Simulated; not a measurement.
## Collinear magnetic orders of KFeO2

Aim: find out whether KFeO2 carries moments, and which collinear order costs least.

Calculated with an electronic-structure code; PBEsol; plane-wave spin-polarised DFT, collinear, default PAW files, self-consistent single point.

## 1. Starting point

Symmetry: C2/m, No. 12, monoclinic system. The conventional cell has a = 12.801 Å, b = 3.171 Å, c = 8.241 Å, α = 90.00°, β = 128.07°, γ = 90.00°. Nearest to K lie 6 O at 2.58 to 3.01 Å. Fe has 4 O at 1.89 to 1.92 Å nearest. Nearest to O lie 2 Fe at 1.89 Å and 2 K at 2.58 Å. Nearest to O lie 2 Fe at 1.92 Å and 4 K at 2.84 to 3.01 Å. Farther neighbours and most contacts between anions are not listed.

## 2. Order 1, typed as ferro ++

A self-consistent run from these starting moments shows which magnetic state they lead to.

All moments start parallel, the simplest order.

The input, input.yaml:

```yaml
crystal:
  lattice:
    - [6.4005997694, -1.5856345789, 0.0]
    - [6.4005997694, 1.5856345789, 0.0]
    - [-5.0818278222, 0.0, 6.4870742707]
  atoms:
    - { symbol: K, position: [0.16768155, 0.16768155, 0.68648942] }
    - { symbol: K, position: [0.83231845, 0.83231845, 0.31351058] }
    - { symbol: Fe, position: [0.02361265, 0.02361265, 0.18213142], spin: 4.0 }
    - { symbol: Fe, position: [0.97638735, 0.97638735, 0.81786858], spin: 4.0 }
    - { symbol: O, position: [0.13081409, 0.13081409, 0.09637723] }
    - { symbol: O, position: [0.46322241, 0.46322241, 0.67566233] }
    - { symbol: O, position: [0.53677759, 0.53677759, 0.32433767] }
    - { symbol: O, position: [0.86918591, 0.86918591, 0.90362277] }
magnetization:
  spin_polarized: true
kpoints:
  mp_grid: { grid: [10, 10, 6] }
hamiltonian:
  xc: pbesol
scf:
  occupations: { method: fermi_dirac, width: 0.1 }
  lower_state_search: "off"
checkpoint:
  write: ground.run
  compress: false
  write_wavefunctions: false
  write_every: 100000
output:
  write_density: true
  write_potential: true
  elf: true
  volumetric_format: npy
```

Launch:

```sh
$ dft run input.yaml --threads 4 --pin off --max-ram 8192MiB --backend cpu --events-out ev --progress --plain --runs-dir out
```

Numbers of over 12 decimals in the logs are rounded to 6 here.

What it wrote:

```text
basis.fft_grid_basis auto: the FFT boxes are laid along the combinations [[1, -1, 0], [0, 1, 0], [1, 0, 1]] of the cell's own vectors, 3.171, 6.594 and 6.807 Å long. The dense box has 24×45×48 points. Along the cell's own vectors, as sized, it would have 45×45×60, 2.34 times as many. Of the 4 symmetry operations that the crystal satisfies within crystal.symmetry.tolerance (time reversal apart; of a slab, those that k [...]
Engine: dft, aarch64-unknown-linux-gnu
Pseudopotentials: kind: paw
Pseudopotential: K, paw, valence charge 9, recommended cutoff 420 eV (normal), K.paw
Pseudopotential: Fe, paw, valence charge 16, recommended cutoff 420 eV (normal), Fe.paw
Pseudopotential: O, paw, valence charge 6, recommended cutoff 420 eV (normal), O.paw
Functional definition: PBEsol
  exchange = pbesol_x
  correlation = pbesol_c
Crystal: 8 atoms, lattice volume = 131.675 Å³
Basis set: ecut = 420 eV, 2581 PW (Γ), FFT grids on a1−a2, a2, a1+a3
Bands: 50, of which v1, the nominal top of the filled ones, is band 37 counted from 1 (36 counted from 0)
Symmetry: 4 space group operations
Space group: C2/m (ITA 12), of the structure as read, at distance tolerance 5.1e-5 Å
Magnetic group: BNS 12.58 (UNI 65), of the structure as read, at distance tolerance 5.1e-5 Å
k-points: 172 of 600
Non-local potential: K, projectors of the file, l = 0: 3, l = 1: 2, l = 2: 2
Non-local potential: Fe, projectors of the file, l = 0: 3, l = 1: 2, l = 2: 3, l = 3: 1
Non-local potential: O, projectors of the file, l = 0: 2, l = 1: 2, l = 2: 1
PAW form: soft (Blöchl's): semilocal exchange-correlation on the pseudo side does not see the compensation charge
PAW frozen core: K, regenerated for the run's functional, and the local potential with it (the file was generated under x = pbe(κ = 0.804, μ = 0.219515), c = pbe(β = 0.066725))
PAW frozen core: Fe, regenerated for the run's functional, and the local potential with it (the file was generated under x = pbe(κ = 0.804, μ = 0.219515), c = pbe(β = 0.066725))
PAW frozen core: O, regenerated for the run's functional, and the local potential with it (the file was generated under x = pbe(κ = 0.804, μ = 0.219515), c = pbe(β = 0.066725))
PAW one-centre angular grid: K, 110 points (default); XC on 64 Gauss nodes
PAW one-centre angular grid: Fe, 590 points (default); XC on 64 Gauss nodes
PAW one-centre angular grid: O, 110 points (default); XC on 64 Gauss nodes
Initial density: superposition of atomic densities (chi_scale 0.1, normalization cell, long waves kept (reshape's long-wave potential 0.16 eV rms))
Starting moments: Σ|m| = 8 μB on 2 of 8 sites
Initial wavefunctions: pseudopotential atomic-orbital guess
Functional: x = pbesol(κ = 0.804, μ = 0.123457), c = pbesol(β = 0.046)
SCF iter   1: F=—  HF=-14176.177529 eV  |F-HF|=—  |Δ(HF+E_count)|=         —  Δρ=1.20e-1 (↑4.62e-2 ↓1.20e-1)  dr2=2.98e1  dr2_m=2.86e0  M=6.264 μB ∫|m|=6.288 μB  β_m=0.30  ethr=3.10e-3  ⟨swp⟩=7.8  Hψ=69807  notcnv=0  defer=282
preconditioner: auto → Kerker (q_TF=auto, 2.478 Å⁻¹)  [metal: Δε(μ)=0.002 eV  Ē_g=11.582 eV  σ=0.100 eV  W_gap=0.00  n_scr=36 (ndim 8)  ℏωp=23.8 eV  f_vac=0.048  D(μ)=8.52/eV (n_scr^D=96)]
spin=Collinear: Kerker preconditioning applied to the charge; magnetization (m = ρ↑ − ρ↓) channel mixes plain (no charge-response kernel on spin).
SCF iter   2: F=—  HF=-14174.947442 eV  |F-HF|=—  |Δ(HF+E_count)|=    1.23e0  Δρ=6.49e-2 (↑3.31e-2 ↓6.49e-2)  dr2=1.12e1  dr2_m=1.15e0  M=9.822 μB ∫|m|=9.822 μB  β_m=0.30  ethr=3.10e-3  ⟨swp⟩=3.1  Hψ=39367  notcnv=0  defer=769
SCF iter   3: F=—  HF=-14173.939916 eV  |F-HF|=—  |Δ(HF+E_count)|=    1.01e0  Δρ=3.50e-2 (↑2.22e-2 ↓3.50e-2)  dr2=4.34e0  dr2_m=5.27e-1  M=9.738 μB ∫|m|=9.738 μB  β_m=0.30  ethr=3.10e-3  ⟨swp⟩=2.5  Hψ=30544  notcnv=0  defer=738
SCF iter   4: F=—  HF=-14174.541116 eV  |F-HF|=—  |Δ(HF+E_count)|=   6.01e-1  Δρ=9.80e-2 (↑3.27e-2 ↓9.80e-2)  dr2=1.82e1  dr2_m=2.03e0  M=7.433 μB ∫|m|=7.448 μB  β_m=0.30  ethr=3.10e-3  ⟨swp⟩=3.9  Hψ=39509  notcnv=0  defer=666
SCF iter   5: F=—  HF=-14173.213601 eV  |F-HF|=—  |Δ(HF+E_count)|=    1.33e0  Δρ=1.83e-2 (↑1.69e-2 ↓1.83e-2)  dr2=7.80e-1  dr2_m=2.68e-1  M=9.712 μB ∫|m|=9.713 μB  β_m=0.30  ethr=3.10e-3  ⟨swp⟩=3.1  Hψ=36978  notcnv=0  defer=664
Mixer restart at iter 5: flushing history
spin-set hold released at iteration 5 (the charge has settled, or the pull on large starting moments outlasts its swing): the magnetisation degrees of freedom join the quasi-Newton model from the next iteration; the mixer history was flushed
SCF iter   6: F=—  HF=-14173.182444 eV  |F-HF|=—  |Δ(HF+E_count)|=   3.12e-2  Δρ=1.13e-2 (↑1.13e-2 ↓9.92e-3)  dr2=2.99e-1  dr2_m=1.09e-1  M=9.623 μB ∫|m|=9.626 μB  β_m=0.41  ethr=1.05e-3  ⟨swp⟩=2.0  Hψ=22582  notcnv=0  defer=663
SCF iter   7: F=—  HF=-14173.197116 eV  |F-HF|=—  |Δ(HF+E_count)|=   1.47e-2  Δρ=7.49e-3 (↑7.49e-3 ↓7.18e-3)  dr2=2.30e-1  dr2_m=5.02e-2  M=9.703 μB ∫|m|=9.707 μB  β_m=0.54  ethr=4.04e-4  ⟨swp⟩=1.8  Hψ=19093  notcnv=0  defer=663
SCF iter   8: F=—  HF=-14173.193901 eV  |F-HF|=—  |Δ(HF+E_count)|=   3.21e-3  Δρ=3.57e-3 (↑1.99e-3 ↓3.57e-3)  dr2=7.47e-2  dr2_m=3.70e-3  M=9.726 μB ∫|m|=9.736 μB  β_m=0.73  ethr=3.11e-4  ⟨swp⟩=2.2  Hψ=22846  notcnv=0  defer=663
SCF iter   9: F=—  HF=-14173.184365 eV  |F-HF|=—  |Δ(HF+E_count)|=   9.54e-3  Δρ=1.92e-3 (↑1.92e-3 ↓1.62e-3)  dr2=2.77e-2  dr2_m=8.71e-4  M=9.767 μB ∫|m|=9.781 μB  β_m=0.73  ethr=1.01e-4  ⟨swp⟩=2.0  Hψ=26263  notcnv=0  defer=673
[...]
SCF iter  11: F=—  HF=-14173.182352 eV  |F-HF|=—  |Δ(HF+E_count)|=   2.53e-4  Δρ=6.10e-4 (↑5.79e-4 ↓6.10e-4)  dr2=2.13e-3  dr2_m=1.84e-5  M=9.741 μB ∫|m|=9.754 μB  β_m=0.77  ethr=1.23e-5  ⟨swp⟩=2.0  Hψ=23548  notcnv=0  defer=666
SCF iter  12: F=—  HF=-14173.182148 eV  |F-HF|=—  |Δ(HF+E_count)|=   2.04e-4  Δρ=4.46e-4 (↑1.81e-4 ↓4.46e-4)  dr2=4.39e-4  dr2_m=4.61e-5  M=9.731 μB ∫|m|=9.744 μB  β_m=0.89  ethr=2.88e-6  ⟨swp⟩=2.0  Hψ=24192  notcnv=0  defer=666
SCF iter  13: F=—  HF=-14173.182147 eV  |F-HF|=—  |Δ(HF+E_count)|=   1.06e-6  Δρ=5.87e-5 (↑5.55e-5 ↓5.87e-5)  dr2=4.57e-5  dr2_m=2.36e-7  M=9.733 μB ∫|m|=9.746 μB  β_m=0.94  ethr=5.93e-7  ⟨swp⟩=1.5  Hψ=20807  notcnv=0  defer=664
SCF iter  14: F=—  HF=-14173.182150 eV  |F-HF|=—  |Δ(HF+E_count)|=   2.99e-6  Δρ=8.18e-5 (↑3.30e-5 ↓8.18e-5)  dr2=1.78e-5  dr2_m=1.77e-6  M=9.734 μB ∫|m|=9.746 μB  β_m=0.97  ethr=6.17e-8  ⟨swp⟩=2.8  Hψ=25480  notcnv=0  defer=669
SCF iter  15: F=—  HF=-14173.182150 eV  |F-HF|=—  |Δ(HF+E_count)|=   7.15e-7  Δρ=5.05e-5 (↑1.86e-5 ↓5.05e-5)  dr2=7.28e-6  dr2_m=3.70e-7  M=9.733 μB ∫|m|=9.746 μB  β_m=0.84  ethr=2.40e-8  ⟨swp⟩=2.0  Hψ=22392  notcnv=0  defer=669
SCF iter  16: F=—  HF=-14173.182150 eV  |F-HF|=—  |Δ(HF+E_count)|=   5.67e-7  Δρ=1.58e-5 (↑5.77e-6 ↓1.58e-5)  dr2=1.04e-6  dr2_m=4.10e-8  M=9.733 μB ∫|m|=9.746 μB  β_m=0.92  ethr=9.84e-9  ⟨swp⟩=1.0  Hψ=16570  notcnv=0  defer=669
SCF iter  17: F=—  HF=-14173.182150 eV  |F-HF|=—  |Δ(HF+E_count)|=   5.51e-9  Δρ=3.31e-6 (↑2.98e-6 ↓3.31e-6)  dr2=1.28e-7  dr2_m=8.39e-10  M=9.733 μB ∫|m|=9.746 μB  β_m=0.96  ethr=1.40e-9  ⟨swp⟩=2.2  Hψ=21633  notcnv=0  defer=669
iter 18 met the thresholds in force, and the SCF goes on: an eigenvalue changes by 0.56 meV, over its tolerance of 0.50 meV (output.eigenvalues, Limitations)
SCF iter  18: F=-14173.182150 eV  HF=-14173.182150 eV  |F-HF|=3.91e-8  |Δ(HF+E_count)|=   4.69e-8  Δρ=2.87e-6 (↑2.20e-6 ↓2.87e-6)  dr2=5.87e-8  dr2_m=5.40e-10  M=9.733 μB ∫|m|=9.746 μB  β_m=0.86  ethr=1.35e-10  ⟨swp⟩=11.2  Hψ=53717  notcnv=0
SCF iter  19: F=-14173.182150 eV  HF=-14173.182150 eV  |F-HF|=5.86e-9  |Δ(HF+E_count)|=   1.29e-9  Δρ=1.55e-6 (↑1.48e-6 ↓1.55e-6)  dr2=1.53e-8  dr2_m=3.35e-10  M=9.733 μB ∫|m|=9.746 μB  ethr=7.93e-11  ⟨swp⟩=1.0  Hψ=41071  notcnv=0
SCF 1 converged in 19 iterations: F = -14173.182150 eV  dr2 = 1.53e-8
  greatest PAW one-centre occupation: 1.003 electrons in one spin orbital (limit 2), on the Fe atom at site 3 (counted from 0), in its partial waves of l = 1
SCF converged after 19 iterations
an eigenvalue changed by more than its tolerance at an iteration that met the thresholds in force, so the SCF went on 1 time: the last check found none over its tolerance
Magnetization: 9.7331 μB (41.8665 up, 32.1335 down)
Absolute magnetization: 9.7460 μB (∫|ρ↑−ρ↓|, with the PAW one-centre terms)
Spin contamination: 0.0237 ħ² per cell (⟨S²⟩ above its minimum at these occupations)
Per-site moments (μB) at R_I (Å): [(0.011717, 1.065899), (0.011717, 1.065899), (3.458572, 0.780342), (3.458572, 0.780342), (0.417170, 0.780342), (0.324276, 0.790486), (0.324276, 0.790486), (0.417170, 0.780342)]
Free energy (F): -14173.182150 eV
Harris-Foulkes:  -14173.182150 eV  (|F-HF|=5.86e-9)
Internal energy: -14173.109204 eV  (E = F + TS)
E sigma→0 (E₀):  -14173.145677 eV
Entropy (-TS):   -0.072946 eV (-9.118 meV/atom)
Fermi energy:    6.554746 eV
--- Per-component energies (eV) ---
  E_band       = -1052.411468
  E_kinetic    = 1880.014840
  E_local      = -10267.307575  (includes V_loc(G=0)·N_el)
  E_nonlocal   = 674.268652
  E_hartree    = 4224.549317
  E_xc         = -785.264252
  E_vxc        = -994.348493  (∫ρ·V_xc dr)
  E_paw        = -4803.372301  (= ΣΔE_a)
  E_vpaw       = -794.155952  (= ΣTr[D̂ρ^β])
  E_aug_tail   = 0.012039  (compensation charges beyond the density's cutoff)
  E_ewald      = -5096.725249
  E_core_change = 0.715325  (= ΣΔE_core)
  E_smearing   = -0.072946  (= −TS)
  E_closure    = 0.000000  (closes the sum)
  Σ components = -14173.182150   (vs F -14173.182150, Δ=0.00e0)
--- Band table (eV; the first three rows and the last of 344) ---
  k-point 0 ↑: bands = [... 33 lower, 3.7640, 3.9455, 5.2567, 5.5516, 5.8569, 6.1766, 6.1869, 6.3612, ... 9 higher]
  k-point 1 ↑: bands = [... 33 lower, 3.7728, 3.9399, 5.2557, 5.5835, 5.8233, 6.1284, 6.1761, 6.3424, ... 9 higher]
  k-point 2 ↑: bands = [... 33 lower, 3.7903, 3.9331, 5.2531, 5.6431, 5.7658, 6.0001, 6.1760, 6.3216, ... 9 higher]
  k-point 171 ↓: bands = [... 33 lower, 6.8497, 7.5275, 7.7526, 8.3822, 8.4235, 8.6085, 9.0265, 9.0567, ... 9 higher]
```

Run time: 55 s. Hardware: 4 threads of Arm Neoverse V2, shared host; peak memory 1.5 GiB; 3.5 min of CPU time.

In the SCF lines HF is the Harris–Foulkes energy and dr2 the Hartree energy of the density residual, in eV; the loop may stop once dr2 is under the threshold and the program's other checks hold. Hψ counts applications of the Hamiltonian.

Site moment by atom:

```
atom  site moment (μB)
  K1              0.01
  K2              0.01
 Fe3              3.46
 Fe4              3.46
  O5              0.42
  O6              0.32
  O7              0.32
  O8              0.42
```

The run ends ferromagnetic, with moments up to 3.46 μB.

Spin density in the ac plane of the conventional cell at fractional y = 0.000, with atoms of K and Fe and O within 0.2 Å of it.

Values in e/Å³, 12 rows by 16 columns, each cell a mean:
```
0.2 0.0 0.0 0.0 0.0 0.0 0.0 0.0 0.0 0.0 0.0 0.0 0.0 0.2 0.4 0.1
2.1 0.1 0.0 0.0 0.0 0.0 0.0 0.0 0.0 0.0 0.0 0.0 0.0 0.3 0.2 2.6
0.7 0.0 0.0 0.0 0.0 0.0 0.0 0.0 0.1 0.0 0.0 0.0 0.0 0.1 0.5 4.4
0.0 0.0 0.0 0.0 0.0 0.0 0.0 0.4 0.1 0.0 0.0 0.0 0.0 0.0 0.3 0.4
0.0 0.0 0.0 0.0 0.0 0.0 0.1 0.2 0.0 0.0 0.0 0.0 0.0 0.0 0.0 0.0
0.0 0.0 0.0 0.0 0.0 0.0 0.0 0.0 0.0 0.0 0.0 0.0 0.0 0.0 0.0 0.0
0.0 0.0 0.0 0.0 0.0 0.0 0.0 0.0 0.0 0.1 0.0 0.0 0.0 0.0 0.0 0.0
0.0 0.1 0.0 0.0 0.0 0.0 0.0 0.0 0.3 0.2 0.0 0.0 0.0 0.0 0.0 0.0
0.7 0.6 0.1 0.0 0.0 0.0 0.0 0.1 0.4 0.1 0.0 0.0 0.0 0.0 0.0 0.0
5.4 0.9 0.1 0.0 0.0 0.0 0.0 0.0 0.0 0.0 0.0 0.0 0.0 0.0 0.0 0.6
2.0 0.2 0.4 0.0 0.0 0.0 0.0 0.0 0.0 0.0 0.0 0.0 0.0 0.0 0.0 1.0
0.0 0.2 0.1 0.0 0.0 0.0 0.0 0.0 0.0 0.0 0.0 0.0 0.0 0.0 0.0 0.1
```
Columns run along a (12.8 Å), rows up along c (8.2 Å), edges of the conventional cell, whose origin can differ from the input's. Atoms in or near the plane, at fractional coordinates: K at (0.17, 0.69), K at (0.83, 0.31), Fe at (0.02, 0.18), Fe at (0.98, 0.82), O at (0.13, 0.10), O at (0.46, 0.68), O at (0.54, 0.32), O at (0.87, 0.90).

Valence density in the ac plane of the conventional cell at fractional y = 0.000, with atoms of K and Fe and O within 0.2 Å of it. It is the smooth field of the valence electrons, not physical close to the nuclei.

Ten steps, logarithmic in the rise over the least value, from '0' (0 e/Å³) to '9' (28 e/Å³), each cell a mean:
```
123210000000000000000000000001355421
442100000000000000000000000002566423
862000000000000000000000000014665347
851000112100000001111000000024553489
730001343210000012321000000123322699
310024554200000135531000000011113676
000145654100001366521000000000012442
000355552000013576410000000000001110
001355431000013564200000000000000000
001343210000013432000000000000000000
001121000000011110000000000000000000
000000000000000000000110000000001100
000000000000000000012221000000222200
000000000000000000245421000012444200
000100000000000002466420000035554200
012210000000000013676310000245653100
256411000000000024654100001355541001
788522221000000123431000001355320003
997334431000000012210000001232100026
984356531000000001000000000110000147
643566520000000000000000000000000146
223565310000000000000000000000001233
123442100000000000000000000000123321
```
Columns run along a (12.8 Å), rows up along c (8.2 Å), edges of the conventional cell, whose origin can differ from the input's. Atoms in or near the plane, at fractional coordinates: K at (0.17, 0.69), K at (0.83, 0.31), Fe at (0.02, 0.18), Fe at (0.98, 0.82), O at (0.13, 0.10), O at (0.46, 0.68), O at (0.54, 0.32), O at (0.87, 0.90).

ELF in the ac plane of the conventional cell at fractional y = 0.000, with atoms of K and Fe and O within 0.2 Å of it. It is the smooth field of the valence electrons, not physical close to the nuclei.

Ten even steps from '0' (0.00) to '9' (0.86), each cell a mean:
```
124664200000000000000000000026888862
332221000000000000000000000158866742
642100023200000001122100000379767535
842101478520000013454310000489886369
621016999720000247886410001489852588
210169999720002588997300000366522565
100599799610025876885100000133112331
003898898300158857973000000011111111
015999985001379889840000000000111100
026999841002579997410000000000000000
015665200002578863000111100000000000
001110000001344310024665310000123320
000000000000000001478986310003688740
000011100000000014899986200048999830
001111100000000037977974100489899710
112211121000000269757852002798798400
245422453100000489888620004998995101
587425786200002589885200015999961012
896368996200002567642000014898510125
863587996100001233210000002563101136
434756984100000111000000000110011135
137878862000000000000000000000134322
147898620000000000000000000002578742
```
Columns run along a (12.8 Å), rows up along c (8.2 Å), edges of the conventional cell, whose origin can differ from the input's. Atoms in or near the plane, at fractional coordinates: K at (0.17, 0.69), K at (0.83, 0.31), Fe at (0.02, 0.18), Fe at (0.98, 0.82), O at (0.13, 0.10), O at (0.46, 0.68), O at (0.54, 0.32), O at (0.87, 0.90).

## 3. Order 2, typed as antiferro +−

Now an order with opposed moments, at the same cutoff and smearing.

Changes to input.yaml since step 2:

```diff
@@ -9,3 +9,3 @@
     - { symbol: Fe, position: [0.02361265, 0.02361265, 0.18213142], spin: 4.0 }
-    - { symbol: Fe, position: [0.97638735, 0.97638735, 0.81786858], spin: 4.0 }
+    - { symbol: Fe, position: [0.97638735, 0.97638735, 0.81786858], spin: -4.0 }
     - { symbol: O, position: [0.13081409, 0.13081409, 0.09637723] }
@@ -28,6 +28 @@
   write_every: 100000
-output:
-  write_density: true
-  write_potential: true
-  elf: true
-  volumetric_format: npy
```

What it wrote:

```text
[...]
Crystal: 8 atoms, lattice volume = 131.675 Å³
Basis set: ecut = 420 eV, 2581 PW (Γ), FFT grids on a1−a2, a2, a1+a3
Bands: 50, of which v1, the nominal top of the filled ones, is band 37 counted from 1 (36 counted from 0)
Symmetry: 2 space group operations
[...]
k-points: 172 of 600 (time reversal used)
[...]
Starting moments: Σ|m| = 8 μB on 2 of 8 sites
Starting magnetic order: antiferromagnet; an inversion exchanges its spin sublattices: spin-degenerate at every k-point
[...]
SCF iter   1: F=—  HF=-14176.740810 eV  |F-HF|=—  |Δ(HF+E_count)|=         —  Δρ=7.96e-2 (↑7.96e-2 ↓7.96e-2)  dr2=2.62e1  dr2_m=1.50e0  M=0.000 μB ∫|m|=6.487 μB  β_m=0.30  ethr=3.10e-3  ⟨swp⟩=6.9  Hψ=68646  notcnv=0  defer=395
[...]
SCF iter   2: F=—  HF=-14175.093329 eV  |F-HF|=—  |Δ(HF+E_count)|=    1.65e0  Δρ=4.33e-2 (↑4.33e-2 ↓4.33e-2)  dr2=8.99e0  dr2_m=7.03e-1  M=0.000 μB ∫|m|=8.949 μB  β_m=0.30  ethr=3.10e-3  ⟨swp⟩=3.0  Hψ=39096  notcnv=0  defer=758
[...]
spin=Collinear: Resta preconditioning applied to the charge; magnetization (m = ρ↑ − ρ↓) channel mixes plain (no charge-response kernel on spin).
SCF iter   3: F=—  HF=-14174.088559 eV  |F-HF|=—  |Δ(HF+E_count)|=    1.00e0  Δρ=2.10e-2 (↑2.10e-2 ↓2.10e-2)  dr2=2.63e0  dr2_m=2.38e-1  M=-0.000 μB ∫|m|=8.717 μB  β_m=0.30  ethr=3.10e-3  ⟨swp⟩=2.6  Hψ=29794  notcnv=0  defer=682
[...]
SCF iter  17: F=-14173.595668 eV  HF=-14173.595668 eV  |F-HF|=1.92e-9  |Δ(HF+E_count)|=  8.44e-10  Δρ=1.97e-6 (↑1.97e-6 ↓1.22e-6)  dr2=1.00e-8  dr2_m=1.31e-9  M=0.000 μB ∫|m|=8.659 μB  ethr=1.35e-10  ⟨swp⟩=2.0  Hψ=29594  notcnv=0
SCF 1 converged in 17 iterations: F = -14173.595668 eV  dr2 = 1.00e-8
[...]
SCF converged after 17 iterations
Magnetization: 0.0000 μB (37.0000 up, 37.0000 down)
Absolute magnetization: 8.6642 μB (∫|ρ↑−ρ↓|, with the PAW one-centre terms)
[...]
Per-site moments (μB) at R_I (Å): [(0.002544, 1.065899), (-0.00254398, 1.065899), (3.385241, 0.780342), (-3.385242, 0.780342), (-0.00100023, 0.780342), (-0.319019, 0.790486), (0.319019, 0.790486), (0.00100375, 0.780342)]
Free energy (F): -14173.595668 eV
[...]
Internal energy: -14173.575906 eV  (E = F + TS)
E sigma→0 (E₀):  -14173.585787 eV
Entropy (-TS):   -0.019761 eV (-2.470 meV/atom)
Fermi energy:    6.714471 eV
[...]
```

Elapsed: 70 s, on 4 threads; peak memory 1.6 GiB.

Site moment by atom:

```
atom  site moment (μB)
  K1              0.00
  K2              0.00
 Fe3              3.39
 Fe4             -3.39
  O5              0.00
  O6             -0.32
  O7              0.32
  O8              0.00
```

The run ends antiferromagnetic, with moments up to 3.39 μB, 51.7 meV an atom below the first run in free energy.

(Part 1 of 2 ends here.)

[Logs and program files are shortened in this print: banners, set-up blocks, solver, clock and traceback lines can be left out without a mark of their own.]

[Logs are printed without paths, hosts, clocks, repeated set-up lines and the standing remarks that a program may print on its own settings, such as how far it seeks lower states.]

[Hosts, paths, dates, database ids (printed as entryN), source tags and the programs' standing remarks are cut or masked in the printed files.]

[Where a cell is said to come from a database of computed structures, the database is the Materials Project.]
